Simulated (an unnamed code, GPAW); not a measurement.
# Optical response of Ni2TeSe (model structure)

Aim: the dielectric function of Ni2TeSe (model structure), and the optical constants that follow from it. The structure is a model built here, which may or may not match a known phase. It was built so: 1 of the 2 Te atoms of the cell replaced by Se in the P6_3/mmc structure of NiTe. The cell is first relaxed with the unnamed code.

Method: DFT, revPBE, plane-wave PAW (GPAW data sets), scalar-relativistic, RPA, optical limit, in GPAW 26.7.0.

## 1. The starting structure

It takes space group P-6m2 (No. 187, hexagonal). The conventional cell has a = 3.835 Å, b = 3.835 Å, c = 5.188 Å, α = 90.00°, β = 90.00°, γ = 120.00°. Te has 6 Ni at 2.57 Å nearest. Se has 6 Ni at 2.57 Å nearest. Nearest to Ni lie 3 Se at 2.57 Å and 3 Te at 2.57 Å and 2 Ni at 2.59 Å. 1 of the 2 Te atoms of the cell replaced by Se in the P6_3/mmc structure of NiTe. Farther neighbours and most contacts between anions are not listed.

## 2. Relaxation

The structure was built or cut out here, so it is relaxed before any spectrum is computed.

This step: DFT, revPBE, plane-wave PAW, default files, scalar-relativistic, relaxation (unnamed code).

Contents of input.yaml:

```yaml
crystal:
  lattice:
    - [3.83466527, 0.0, 0.0]
    - [-1.91733263, 3.32091754, 0.0]
    - [0.0, 0.0, 5.18847557]
  atoms:
    - { symbol: Te, position: [0.33333333, 0.66666667, 0.25] }
    - { symbol: Se, position: [0.66666667, 0.33333333, 0.75] }
    - { symbol: Ni, position: [0.0, 0.0, 0.5], spin: 1.0 }
    - { symbol: Ni, position: [0.0, 0.0, 0.0], spin: 1.0 }
magnetization:
  spin_polarized: true
kpoints:
  mp_grid: { grid: [7, 7, 5] }
scf:
  occupations: { method: fermi_dirac, width: 0.05 }
hamiltonian:
  xc: revpbe
output:
  forces: true
  stress: true
relax:
  f_tol: 0.02
  max_steps: 50
  cell: {}
```

The run is started by

```
$ dft run input.yaml --threads 1 --pin off --max-ram 4096MiB --backend cpu --events-out ev --progress --plain --runs-dir out
```

Numbers of over 12 decimals in the logs are rounded to 6 here.

Output:

```text
Engine: dft, aarch64-unknown-linux-gnu
Pseudopotentials: kind: paw
Pseudopotential: Te, paw, valence charge 16, recommended cutoff 420 eV (normal), Te.paw
Pseudopotential: Se, paw, valence charge 16, recommended cutoff 420 eV (normal), Se.paw
Pseudopotential: Ni, paw, valence charge 18, recommended cutoff 420 eV (normal), Ni.paw
Functional definition: revPBE
  parameter kappa = 1.245
  parameter beta = 0.066725
  exchange = pbe_x(kappa = kappa, mu = beta*pi^2/3)
  correlation = pbe_c(beta = beta)
Crystal: 4 atoms, lattice volume = 66.073 Å³
Basis set: ecut = 420 eV, 1289 PW (Γ), exchange–correlation on 54×54×72 points (8 copies of the dense FFT grid, shifted against one another)
Bands: 42, of which v1, the nominal top of the filled ones, is band 34 counted from 1 (33 counted from 0)
Symmetry: 12 space group operations
Space group: P-6m2 (ITA 187), of the structure as read, at distance tolerance 4.0e-5 Å
Magnetic group: BNS 187.209 (UNI 1439), of the structure as read, at distance tolerance 4.0e-5 Å
k-points: 24 of 245 (time reversal used)
Non-local potential: Te, projectors of the file, l = 0: 2, l = 1: 2, l = 2: 2, l = 3: 2
Non-local potential: Se, projectors of the file, l = 0: 2, l = 1: 2, l = 2: 3, l = 3: 1
Non-local potential: Ni, projectors of the file, l = 0: 3, l = 1: 2, l = 2: 3, l = 3: 1
PAW form: soft (Blöchl's): semilocal exchange-correlation on the pseudo side does not see the compensation charge
PAW frozen core: Te, regenerated for the run's functional, and the local potential with it (the file was generated under x = pbe(κ = 0.804, μ = 0.219515), c = pbe(β = 0.066725))
PAW frozen core: Se, regenerated for the run's functional, and the local potential with it (the file was generated under x = pbe(κ = 0.804, μ = 0.219515), c = pbe(β = 0.066725))
PAW frozen core: Ni, regenerated for the run's functional, and the local potential with it (the file was generated under x = pbe(κ = 0.804, μ = 0.219515), c = pbe(β = 0.066725))
PAW one-centre angular grid: Te, 590 points (default); XC on 64 Gauss nodes
PAW one-centre angular grid: Se, 590 points (default); XC on 64 Gauss nodes
PAW one-centre angular grid: Ni, 590 points (default); XC on 64 Gauss nodes
Initial density: superposition of atomic densities (chi_scale 0.1, normalization cell, long waves kept (reshape's long-wave potential 0.03 eV rms))
Starting moments: Σ|m| = 2 μB on 2 of 4 sites
Initial wavefunctions: pseudopotential atomic-orbital guess
Functional: x = revpbe(κ = 1.245, μ = 0.219515), c = pbe(β = 0.066725)
SCF iter   1: F=—  HF=-24142.492179 eV  |F-HF|=—  |Δ(HF+E_count)|=         —  Δρ=9.89e-2 (↑4.27e-2 ↓9.89e-2)  dr2=1.28e1  dr2_m=5.65e-1  M=1.117 μB ∫|m|=1.168 μB  β_m=0.30  ethr=3.10e-3  ⟨swp⟩=6.1  Hψ=7182  notcnv=0  defer=6
Mixer restart at iter 1: flushing history
preconditioner: auto → Kerker (q_TF=auto, 2.741 Å⁻¹)  [metal: Δε(μ)=0.023 eV  Ē_g=8.902 eV  σ=0.050 eV  W_gap=0.11  n_scr=22 (ndim 8)  ℏωp=25.8 eV  f_vac=0.000  D(μ)=3.69/eV (n_scr^D=34)]
spin=Collinear: Kerker preconditioning applied to the charge; magnetization (m = ρ↑ − ρ↓) channel mixes plain (no charge-response kernel on spin).
SCF iter   2: F=—  HF=-24145.149297 eV  |F-HF|=—  |Δ(HF+E_count)|=    2.66e0  Δρ=4.73e-2 (↑1.86e-2 ↓4.73e-2)  dr2=3.34e0  dr2_m=3.83e-1  M=1.054 μB ∫|m|=1.109 μB  β_m=0.40  ethr=3.10e-3  ⟨swp⟩=3.0  Hψ=4318  notcnv=0  defer=84
SCF iter   3: F=—  HF=-24146.341356 eV  |F-HF|=—  |Δ(HF+E_count)|=    1.19e0  Δρ=4.83e-2 (↑1.24e-2 ↓4.83e-2)  dr2=2.55e0  dr2_m=3.79e-1  M=0.716 μB ∫|m|=0.799 μB  β_m=0.20  ethr=3.10e-3  ⟨swp⟩=2.1  Hψ=2691  notcnv=0  defer=77
SCF iter   4: F=—  HF=-24146.902450 eV  |F-HF|=—  |Δ(HF+E_count)|=   5.61e-1  Δρ=2.63e-2 (↑2.63e-2 ↓1.52e-2)  dr2=4.15e-1  dr2_m=1.89e-1  M=0.565 μB ∫|m|=0.623 μB  β_m=0.60  ethr=3.10e-3  ⟨swp⟩=2.8  Hψ=2900  notcnv=0  defer=77
SCF iter   5: F=—  HF=-24146.779820 eV  |F-HF|=—  |Δ(HF+E_count)|=   1.23e-1  Δρ=9.34e-3 (↑9.34e-3 ↓2.26e-3)  dr2=4.81e-2  dr2_m=1.34e-2  M=0.193 μB ∫|m|=0.209 μB  β_m=0.72  ethr=6.10e-4  ⟨swp⟩=3.0  Hψ=4080  notcnv=0  defer=76
SCF iter   6: F=—  HF=-24146.796304 eV  |F-HF|=—  |Δ(HF+E_count)|=         —  Δρ=6.15e-3 (↑6.15e-3 ↓4.47e-3)  dr2=8.16e-3  dr2_m=1.60e-2  M=0.058 μB ∫|m|=0.067 μB  β_m=0.72  ethr=7.07e-5  ⟨swp⟩=2.1  Hψ=3022  notcnv=0  defer=76
Mixer restart at iter 6: flushing history
SCF iter   7: F=—  HF=-24146.798865 eV  |F-HF|=—  |Δ(HF+E_count)|=   2.56e-3  Δρ=5.73e-3 (↑1.12e-3 ↓5.73e-3)  dr2=1.65e-2  dr2_m=4.06e-3  M=0.030 μB ∫|m|=0.036 μB  β_m=0.86  ethr=1.20e-5  ⟨swp⟩=2.0  Hψ=3665  notcnv=0  defer=76
SCF iter   8: F=—  HF=-24146.806334 eV  |F-HF|=—  |Δ(HF+E_count)|=   7.47e-3  Δρ=4.91e-3 (↑4.91e-3 ↓2.80e-3)  dr2=2.14e-2  dr2_m=7.47e-4  M=0.017 μB ∫|m|=0.020 μB  β_m=0.70  ethr=1.20e-5  ⟨swp⟩=2.1  Hψ=4132  notcnv=0  defer=74
SCF iter   9: F=—  HF=-24146.799517 eV  |F-HF|=—  |Δ(HF+E_count)|=   6.82e-3  Δρ=1.07e-3 (↑8.19e-4 ↓1.07e-3)  dr2=2.41e-3  dr2_m=1.37e-5  M=0.004 μB ∫|m|=0.005 μB  β_m=0.68  ethr=1.20e-5  ⟨swp⟩=2.0  Hψ=4142  notcnv=0  defer=76
SCF iter  10: F=—  HF=-24146.799189 eV  |F-HF|=—  |Δ(HF+E_count)|=   3.28e-4  Δρ=1.90e-4 (↑1.79e-4 ↓1.90e-4)  dr2=1.54e-4  dr2_m=2.54e-6  M=0.002 μB ∫|m|=0.002 μB  β_m=0.71  ethr=3.54e-6  ⟨swp⟩=2.0  Hψ=2406  notcnv=0  defer=76
SCF iter  11: F=—  HF=-24146.799253 eV  |F-HF|=—  |Δ(HF+E_count)|=   6.41e-5  Δρ=3.45e-4 (↑3.45e-4 ↓3.06e-4)  dr2=1.81e-4  dr2_m=3.17e-7  M=0.001 μB ∫|m|=0.001 μB  β_m=0.71  ethr=2.26e-7  ⟨swp⟩=2.0  Hψ=3258  notcnv=0  defer=76
SCF iter  12: F=—  HF=-24146.799286 eV  |F-HF|=—  |Δ(HF+E_count)|=   3.31e-5  Δρ=6.58e-5 (↑6.58e-5 ↓4.61e-5)  dr2=1.17e-5  dr2_m=1.70e-7  M=-0.000 μB ∫|m|=0.000 μB  β_m=0.85  ethr=2.26e-7  ⟨swp⟩=2.0  Hψ=2662  notcnv=0  defer=76
SCF iter  13: F=—  HF=-24146.799293 eV  |F-HF|=—  |Δ(HF+E_count)|=   7.28e-6  Δρ=1.66e-5 (↑1.66e-5 ↓1.10e-5)  dr2=7.82e-7  dr2_m=1.82e-8  M=-0.000 μB ∫|m|=0.000 μB  β_m=0.93  ethr=1.72e-8  ⟨swp⟩=2.0  Hψ=2768  notcnv=0  defer=76
SCF iter  14: F=—  HF=-24146.799294 eV  |F-HF|=—  |Δ(HF+E_count)|=   4.23e-7  Δρ=4.37e-6 (↑3.20e-6 ↓4.37e-6)  dr2=6.12e-8  dr2_m=3.29e-9  M=-0.000 μB ∫|m|=0.000 μB  β_m=0.96  ethr=1.15e-9  ⟨swp⟩=2.0  Hψ=3248  notcnv=0  defer=76
SCF iter  15: F=—  HF=-24146.799294 eV  |F-HF|=—  |Δ(HF+E_count)|=   1.21e-8  Δρ=1.52e-6 (↑1.52e-6 ↓1.40e-6)  dr2=1.12e-8  dr2_m=4.36e-11  M=0.000 μB ∫|m|=0.000 μB  β_m=0.98  ethr=9.00e-11  ⟨swp⟩=2.0  Hψ=3057  notcnv=0  defer=76
[...]
relax step   4: F+E_penalty+E_count = -24146.88404789 eV  Δ(F+E_penalty+E_count) = -1.172e-3 eV  max|allowed force component| = 2.641e-3 eV/Å  Δτ_max = 0.0112 Å  P = +0.017 GPa  Ω = 69.789 Å³  energy of the carried Pulay correction = -1.061e-3 eV  (9 SCF iters, dr2 threshold 4.00e-7 eV, accepted)
[...]
relax step   5: F+E_penalty+E_count = -24146.88405634 eV  Δ(F+E_penalty+E_count) = -8.446e-6 eV  max|allowed force component| = 1.294e-3 eV/Å  Δτ_max = 0.0002 Å  P = -0.001 GPa  Ω = 69.806 Å³  energy of the carried Pulay correction = -1.066e-3 eV  (8 SCF iters, dr2 threshold 1.35e-8 eV, accepted)
Initial wavefunctions: pseudopotential atomic-orbital guess (no wavefunctions were taken with the density)
iter 1 solved again at ethr=1.46e-7 eV; its pass at ethr=3.10e-3 eV (dr2=9.91e-5 eV) is discarded
SCF iter   1: F=—  HF=-24146.878260 eV  |F-HF|=—  |Δ(HF+E_count)|=         —  Δρ=4.87e-4 (↑4.87e-4 ↓4.87e-4)  dr2=2.74e-5  dr2_m=7.44e-12  M=-0.000 μB ∫|m|=0.000 μB  β_m=0.65  ethr=1.46e-7  ⟨swp⟩=3.6  Hψ=13554  notcnv=0
preconditioner: auto → none  [metal: Δε(μ)=0.018 eV  Ē_g=8.733 eV  σ=0.050 eV  W_gap=0.09  n_scr=8 (ndim 8)  ℏωp=25.1 eV  f_vac=0.020  D(μ)=3.60/eV (n_scr^D=34)]
SCF iter   2: F=—  HF=-24146.884070 eV  |F-HF|=—  |Δ(HF+E_count)|=   5.81e-3  Δρ=1.86e-4 (↑1.86e-4 ↓1.86e-4)  dr2=1.49e-5  dr2_m=1.96e-12  M=-0.000 μB ∫|m|=0.000 μB  β_m=0.44  ethr=4.03e-8  ⟨swp⟩=2.0  Hψ=2788  notcnv=0
SCF iter   3: F=—  HF=-24146.884355 eV  |F-HF|=—  |Δ(HF+E_count)|=   2.86e-4  Δρ=1.49e-4 (↑1.49e-4 ↓1.49e-4)  dr2=7.34e-6  dr2_m=7.80e-13  M=-0.000 μB ∫|m|=0.000 μB  β_m=0.39  ethr=2.18e-8  ⟨swp⟩=2.0  Hψ=3566  notcnv=0
SCF iter   4: F=—  HF=-24146.884764 eV  |F-HF|=—  |Δ(HF+E_count)|=   4.09e-4  Δρ=6.29e-5 (↑6.29e-5 ↓6.29e-5)  dr2=4.82e-7  dr2_m=5.24e-13  M=-0.000 μB ∫|m|=0.000 μB  β_m=0.55  ethr=1.08e-8  ⟨swp⟩=2.0  Hψ=2538  notcnv=0
SCF iter   5: F=—  HF=-24146.884863 eV  |F-HF|=—  |Δ(HF+E_count)|=   9.91e-5  Δρ=1.80e-5 (↑1.80e-5 ↓1.80e-5)  dr2=1.41e-7  dr2_m=7.43e-14  M=-0.000 μB ∫|m|=0.000 μB  β_m=0.52  ethr=7.09e-10  ⟨swp⟩=2.0  Hψ=2491  notcnv=0
SCF iter   6: F=—  HF=-24146.884871 eV  |F-HF|=—  |Δ(HF+E_count)|=   7.59e-6  Δρ=8.96e-6 (↑8.94e-6 ↓8.96e-6)  dr2=1.26e-7  dr2_m=5.70e-14  M=-0.000 μB ∫|m|=0.000 μB  β_m=0.57  ethr=2.08e-10  ⟨swp⟩=2.0  Hψ=2664  notcnv=0
SCF iter   7: F=—  HF=-24146.884872 eV  |F-HF|=—  |Δ(HF+E_count)|=   1.12e-6  Δρ=4.12e-6 (↑4.11e-6 ↓4.12e-6)  dr2=3.26e-8  dr2_m=1.13e-14  M=-0.000 μB ∫|m|=0.000 μB  β_m=0.62  ethr=1.85e-10  ⟨swp⟩=2.0  Hψ=2694  notcnv=0
SCF iter   8: F=—  HF=-24146.884872 eV  |F-HF|=—  |Δ(HF+E_count)|=   1.92e-7  Δρ=8.73e-7 (↑8.72e-7 ↓8.73e-7)  dr2=1.47e-9  dr2_m=3.13e-16  M=-0.000 μB ∫|m|=0.000 μB  β_m=0.66  ethr=4.80e-11  ⟨swp⟩=2.0  Hψ=3552  notcnv=0
SCF iter   9: F=—  HF=-24146.884919 eV  |F-HF|=—  |Δ(HF+E_count)|=   4.69e-5  Δρ=1.02e-6 (↑1.02e-6 ↓1.02e-6)  dr2=1.40e-9  dr2_m=5.00e-17  M=0.000 μB ∫|m|=0.000 μB  β_m=0.83  ethr=2.16e-12  ⟨swp⟩=3.0  Hψ=4416  notcnv=0
SCF iter  10: F=—  HF=-24146.884919 eV  |F-HF|=—  |Δ(HF+E_count)|=   2.76e-9  Δρ=8.57e-7 (↑8.57e-7 ↓8.57e-7)  dr2=9.47e-10  dr2_m=2.75e-17  M=0.000 μB ∫|m|=0.000 μB  β_m=0.92  ethr=2.06e-12  ⟨swp⟩=2.0  Hψ=2388  notcnv=0
SCF iter  11: F=—  HF=-24146.884919 eV  |F-HF|=—  |Δ(HF+E_count)|=   4.42e-9  Δρ=3.91e-7 (↑3.91e-7 ↓3.91e-7)  dr2=1.39e-10  dr2_m=1.73e-17  M=0.000 μB ∫|m|=0.000 μB  β_m=0.83  ethr=1.39e-12  ⟨swp⟩=2.0  Hψ=2788  notcnv=0
SCF iter  12: F=—  HF=-24146.884919 eV  |F-HF|=—  |Δ(HF+E_count)|=   1.53e-9  Δρ=2.95e-7 (↑2.95e-7 ↓2.95e-7)  dr2=1.21e-10  dr2_m=1.22e-18  M=-0.000 μB ∫|m|=0.000 μB  β_m=0.68  ethr=1.00e-12  ⟨swp⟩=2.0  Hψ=2758  notcnv=0
SCF iter  13: F=—  HF=-24146.884919 eV  |F-HF|=—  |Δ(HF+E_count)|=  4.69e-10  Δρ=1.08e-7 (↑1.08e-7 ↓1.08e-7)  dr2=1.44e-11  dr2_m=1.70e-18  M=-0.000 μB ∫|m|=0.000 μB  β_m=0.84  ethr=1.00e-12  ⟨swp⟩=2.0  Hψ=2322  notcnv=0
SCF iter  14: F=-24146.884919 eV  HF=-24146.884919 eV  |F-HF|=1.09e-11  |Δ(HF+E_count)|=  9.82e-11  Δρ=1.60e-8 (↑1.60e-8 ↓1.60e-8)  dr2=2.26e-13  dr2_m=2.72e-19  M=-0.000 μB ∫|m|=0.000 μB  ethr=1.00e-12  ⟨swp⟩=2.8  Hψ=6159  notcnv=0
the starting moments were not kept: the SCF closed with an absolute magnetisation of 9.2e-10 μB, where they sum to 2 μB in size (2 sites). That is at most 0.1 of that sum. Measured as dr2_m measures the in/out step, that magnetisation stands 0 eV from none, at or under the dr2_threshold of 4.0e-11 eV: it is no larger than a step whose dr2_m would equal this threshold.
SCF 6 converged in 14 iterations: F = -24146.884919 eV  dr2 = 2.26e-13
relax step   6: F+E_penalty+E_count = -24146.88491884 eV  Δ(F+E_penalty+E_count) = -8.625e-4 eV  max|allowed force component| = 1.468e-3 eV/Å  Δτ_max = 0.0000 Å  P = -0.019 GPa  Ω = 69.806 Å³  stress off target by 3.37e-2 GPa  SCF on the basis re-selected at this cell (its energy is not comparable with the rows above)  (14 SCF iters)
basis re-selected at this cell: Δ(F+E_penalty+E_count) = -8.625e-4 eV, ΔP = -0.018 GPa vs the last step (what re-selecting the basis moved, of the pressure what is left beyond the Pulay correction that the steps carried, after the strain that the cell walked since its last selection, with what the two solves' SCF thresholds leave and, on support functions, any second-order correction that the steps lacked; it is no m [...]
SCF converged after 14 iterations
Magnetization: -0.0000 μB (34.0000 up, 34.0000 down)
Absolute magnetization: 0.0000 μB (∫|ρ↑−ρ↓|, with the PAW one-centre terms)
Spin contamination: 0.0000 ħ² per cell (⟨S²⟩ above its minimum at these occupations)
Per-site moments (μB) at R_I (Å): [(-1.4858133684852812e-10, 1.085865), (2.6518560121620416e-11, 1.069974), (-7.022512683752583e-11, 1.060140), (-7.022528972697293e-11, 1.060140)]
Free energy (F): -24146.884919 eV
Harris-Foulkes:  -24146.884919 eV  (|F-HF|=1.09e-11)
Internal energy: -24146.857381 eV  (E = F + TS)
E sigma→0 (E₀):  -24146.871150 eV
Entropy (-TS):   -0.027538 eV (-6.885 meV/atom)
Fermi energy:    13.934707 eV
--- Per-component energies (eV) ---
  E_band       = -1213.552031
  E_kinetic    = 865.779564
  E_local      = -11442.209830  (includes V_loc(G=0)·N_el)
  E_nonlocal   = 380.146825
  E_hartree    = 5319.032328
  E_xc         = -396.627142
  E_vxc        = -418.684812  (∫ρ·V_xc dr)
  E_paw        = -9865.817619  (= ΣΔE_a)
  E_vpaw       = -1236.648760  (= ΣTr[D̂ρ^β])
  E_aug_tail   = 0.000294  (compensation charges beyond the density's cutoff)
  E_ewald      = -9006.873585
  E_core_change = -0.288214  (= ΣΔE_core)
  E_smearing   = -0.027538  (= −TS)
  E_closure    = -0.000000  (closes the sum)
  Σ components = -24146.884919   (vs F -24146.884919, Δ=0.00e0)
--- Forces (eV/Å), atoms counted from 1 ---
  atom   1  Te     0.00000000     0.00000000    -0.00000000
  atom   2  Se     0.00000000    -0.00000000     0.00000000
  atom   3  Ni     0.00000000    -0.00000000     0.00146806
  atom   4  Ni     0.00000000    -0.00000000    -0.00146806
  max |Σ_I F_I| component: 5.55e-17 eV/Å
--- Stress (GPa, compression-positive) ---
       -0.011643      -0.000000      -0.000000
       -0.000000      -0.011643      -0.000000
       -0.000000      -0.000000      -0.033689
  P = ⅓ Tr σ = -0.0190 GPa (-0.190 kbar)
--- Relaxed structure (5 steps of the walk, 5 accepted, 1 SCFs on fresh bases) ---
  F+E_penalty+E_count = -24146.88491884 eV   max|allowed force component| = 1.468e-3 eV/Å   (the final SCF, on the basis selected at the relaxed cell)
  cell:  # Å, volume = 69.8059 Å³
    - [3.902662, -2.937939337518737e-9, 0.0]
    - [-1.951331, 3.379804, 0.0]
    - [0.0, 0.0, 5.292245]
  atoms:
    - { symbol: Te, position: [0.333333, 0.666667, 0.25] }
    - { symbol: Se, position: [0.666667, 0.333333, 0.750000] }
    - { symbol: Ni, position: [0, 0, 0.507188] }
    - { symbol: Ni, position: [0, 0, -0.00718847] }
```

Run time: 92 s. Hardware: 1 thread of Arm Neoverse V2, shared host; peak memory 0.41 GiB.

Step by step:

| step | energy less that of the first step (eV) | largest force component (eV/Å) | pressure (GPa) | volume (Å³) |
| --- | --- | --- | --- | --- |
| 1 | 0.0000 | 0.4333 | 6.48 | 66.07 |
| 2 | -0.0811 | 0.1553 | 0.08 | 69.76 |
| 3 | -0.0836 | 0.0890 | -0.07 | 69.86 |
| 4 | -0.0848 | 0.0026 | 0.02 | 69.79 |
| 5 | -0.0848 | 0.0013 | 0.00 | 69.81 |
| 6* | -0.0856 | 0.0015 | -0.02 | 69.81 |

Relaxation steps marked * repeat the geometry before them on a plane-wave basis chosen anew for their cell, so energy and pressure can jump there.

The run keeps the 12 symmetry operations that it works with, so distortions that break them were not tested.

| conventional cell, symmetrised | before | after | change |
| --- | --- | --- | --- |
| a (Å) | 3.835 | 3.903 | +1.8 % |
| b (Å) | 3.835 | 3.903 | +1.8 % |
| c (Å) | 5.188 | 5.292 | +2.0 % |
| volume (Å³/atom) | 16.52 | 17.45 | +5.6 % |

The atoms that moved most (Å, as changes of fractional coordinates times the final cell):

| atom | dx | dy | dz | length |
| --- | --- | --- | --- | --- |
| Ni3 | 0.000 | 0.000 | 0.038 | 0.038 |
| Ni4 | 0.000 | 0.000 | -0.038 | 0.038 |

The relaxed structure:

```xyz
4
Lattice="3.9027 0.0000 0.0000 -1.9513 3.3798 0.0000 0.0000 0.0000 5.2922" Properties=species:S:1:pos:R:3 pbc="T T T"
Te    0.0000    2.2532    1.3231
Se    1.9513    1.1266    3.9692
Ni    0.0000    0.0000    2.6842
Ni    0.0000    0.0000   -0.0380
```

The relaxation ends with a largest force component of 0.0015 eV/Å and a pressure of -0.02 GPa. No moment survives the cycle: this start ends non-magnetic.

(Part 1 of 3 ends here.)

[Machine, clock and banner lines and Python warnings are left out of the logs.]

[Logs are printed without paths, hosts, clocks, repeated set-up lines and the standing remarks that a program may print on its own settings, such as how far it seeks lower states.]

[Hosts, paths, dates, database ids (printed as entryN), source tags and the programs' standing remarks are cut or masked in the printed files.]
